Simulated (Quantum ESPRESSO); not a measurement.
# Energy-loss spectra of SnSe2 at finite momentum, part 2 of 2

What would EELS show for SnSe2 at finite q?

Quantum ESPRESSO 7.5; DFT, PBE, plane waves with norm-conserving potentials (PseudoDojo), scalar-relativistic, Liouville-Lanczos linear response at finite momentum transfer.

So far. Step 2 (Ground state): There is a gap, 0.79 eV on this mesh (points off the mesh can give less).

**4. Loss function, TDDFT (continued)**

|q| = 0.30 Å⁻¹. The momentum lies along (1.00, 0.00, 0.00); sum at mesh points, not converged in k. Loss function −Im 1/ε(q,E), q = 0.30 Å⁻¹ against energy loss; read off at these points:

```csv
energy loss (eV),"loss function −Im 1/ε(q,E), q = 0.30 Å⁻¹"
0.0,0
1.0,0.00229
2.0,0.00484
3.0,0.00809
4.0,0.0132
5.0,0.0275
6.0,0.0932
7.0,0.153
8.0,0.211
9.0,0.272
10.0,0.343
11.0,0.432
12.0,0.551
13.0,0.726
14.0,1.000
15.0,1.44
16.0,2.07
17.0,2.55
17.2,2.57
18.0,2.29
19.0,1.60
20.0,1.07
21.0,0.764
22.0,0.591
23.0,0.495
24.0,0.442
25.0,0.413
26.0,0.393
27.0,0.370
28.0,0.339
29.0,0.301
30.0,0.260
31.0,0.220
32.0,0.187
33.0,0.159
34.0,0.137
35.0,0.119
36.0,0.105
37.0,0.0938
38.0,0.0847
39.0,0.0773
40.0,0.0716
```

The loss function −Im 1/ε(q,E), q = 0.30 Å⁻¹ has its highest peak at 17.2 eV.

**5. Loss function, RPA**

At finite momentum transfer the loss function −Im 1/ε shows plasmons and single-particle transitions.

Input file eels.in:

```
&lr_input
  prefix = 'x'
  outdir = './tmp'
  restart = .false.
/
&lr_control
  calculator = 'lanczos'
  itermax = 300
  q1 = 0.18196
  q2 = 0.0
  q3 = 0.0
  approximation = 'RPA_with_CLFE'
  pseudo_hermitian = .true.
/
```

Input file spectrum.in:

```
&lr_input
  prefix = 'x'
  outdir = './tmp'
  eels = .true.
  itermax0 = 300
  itermax = 20000
  extrapolation = 'osc'
  epsil = 0.02205
  units = 1
  start = 0.0
  end = 40
  increment = 0.08
/
```

Launch:

```bash
$ mpirun -n 4 turbo_eels.x -nk 4 -in eels.in
$ turbo_spectrum.x -in spectrum.in
```

Output:

```text
[banner, memory and clock lines left out]

     IMPORTANT: XC functional enforced from input :
     Exchange-correlation= PBE
                           (   1   4   3   4   0   0   0)
     Any further DFT definition will be discarded

     G-vector sticks info

     I. Timrov, N. Vast, R. Gebauer, and S. Baroni,
     Electron energy loss and inelastic x-ray scattering cross sections
     from time-dependent density-functional perturbation theory
     Phys. Rev. B 88, 064301 (2013); ibid. 91, 139901 (2015).

     I. Timrov, N. Vast, R. Gebauer, and S. Baroni,
[...]
Lanczos iteration:    299
     alpha(00000299)=  0.000000
     beta (00000299)= 36.298861
     gamma(00000299)= 36.298861
     z1=       1  0.000000000000000E+00  0.000000000000000E+00

     Lanczos iteration:    300
     alpha(00000300)=  0.000000
     beta (00000300)= 36.617649
     gamma(00000300)= 36.617649
     z1=       1 -0.640826721493349E-02  0.645085810591403E-13
     End of Lanczos iterations

     Finished linear response calculation...

                                        0.00s GPU  (     150 calls)
                                        0.00s GPU  (    4050 calls)

     US routines

     EELS routines
                                        0.00s GPU  (     150 calls)
```

Elapsed: 20 min, on 4 MPI ranks of Arm Neoverse N1, shared host; peak memory 0.61 GiB.

This step gave:

```
f-sum rule violated by                                    : 70.31 %
centre of weight of the strongest loss peak in the window : 17.03 eV
```

|q| = 0.30 Å⁻¹. The momentum lies along (1.00, 0.00, 0.00); sum at mesh points, not converged in k. Loss function −Im 1/ε(q,E), q = 0.30 Å⁻¹ against energy loss; read off at these points:

energy loss (eV), loss function −Im 1/ε(q,E), q = 0.30 Å⁻¹ and a bar:
```
      0.0       0.00 
      2.0       0.00 
      4.0       0.01 
      6.0       0.09 #
      8.0       0.21 ###
     10.0       0.35 #####
     12.0       0.57 #######
     14.0       1.04 ##############
     16.0       1.99 ##########################
     17.0       2.30 ##############################
     18.0       2.03 ##########################
     20.0       1.05 ##############
     22.0       0.61 ########
     24.0       0.47 ######
     26.0       0.42 #####
     28.0       0.37 #####
     30.0       0.29 ####
     32.0       0.21 ###
     34.0       0.15 ##
     36.0       0.11 #
     38.0       0.09 #
     40.0       0.07 #
```

The centre of weight of the strongest loss peak goes from 17.2 to 17.0 eV, at about the same cost.

**6. Results**

```yaml
centre_of_weight_of_the_strongest_loss_peak_in_the_window: 17.2 eV
centre_of_weight_of_the_strongest_loss_peak_in_the_window: 17.0 eV
```

The centre of weight of the loss peak changes by under 1 % in “loss function, RPA”. At q = 0.30 Å⁻¹ the loss function has distinct maxima near 17.2 eV. Heights and fine structure depend on the k-mesh and the broadening typed, and on the length of the Lanczos chain. The window ends at 40 eV, and stronger loss can lie above it. Excitons are missing, and the PBE gap shifts the onset of loss.

[Machine, clock, banner and «Message from routine» lines are left out of the logs.]

[Logs are printed without paths, hosts, clocks, repeated set-up lines and the standing remarks that a program may print on its own settings, such as how far it seeks lower states.]

[Hosts, paths, dates, database ids (printed as entryN), source tags and the programs' standing remarks are cut or masked in the printed files.]
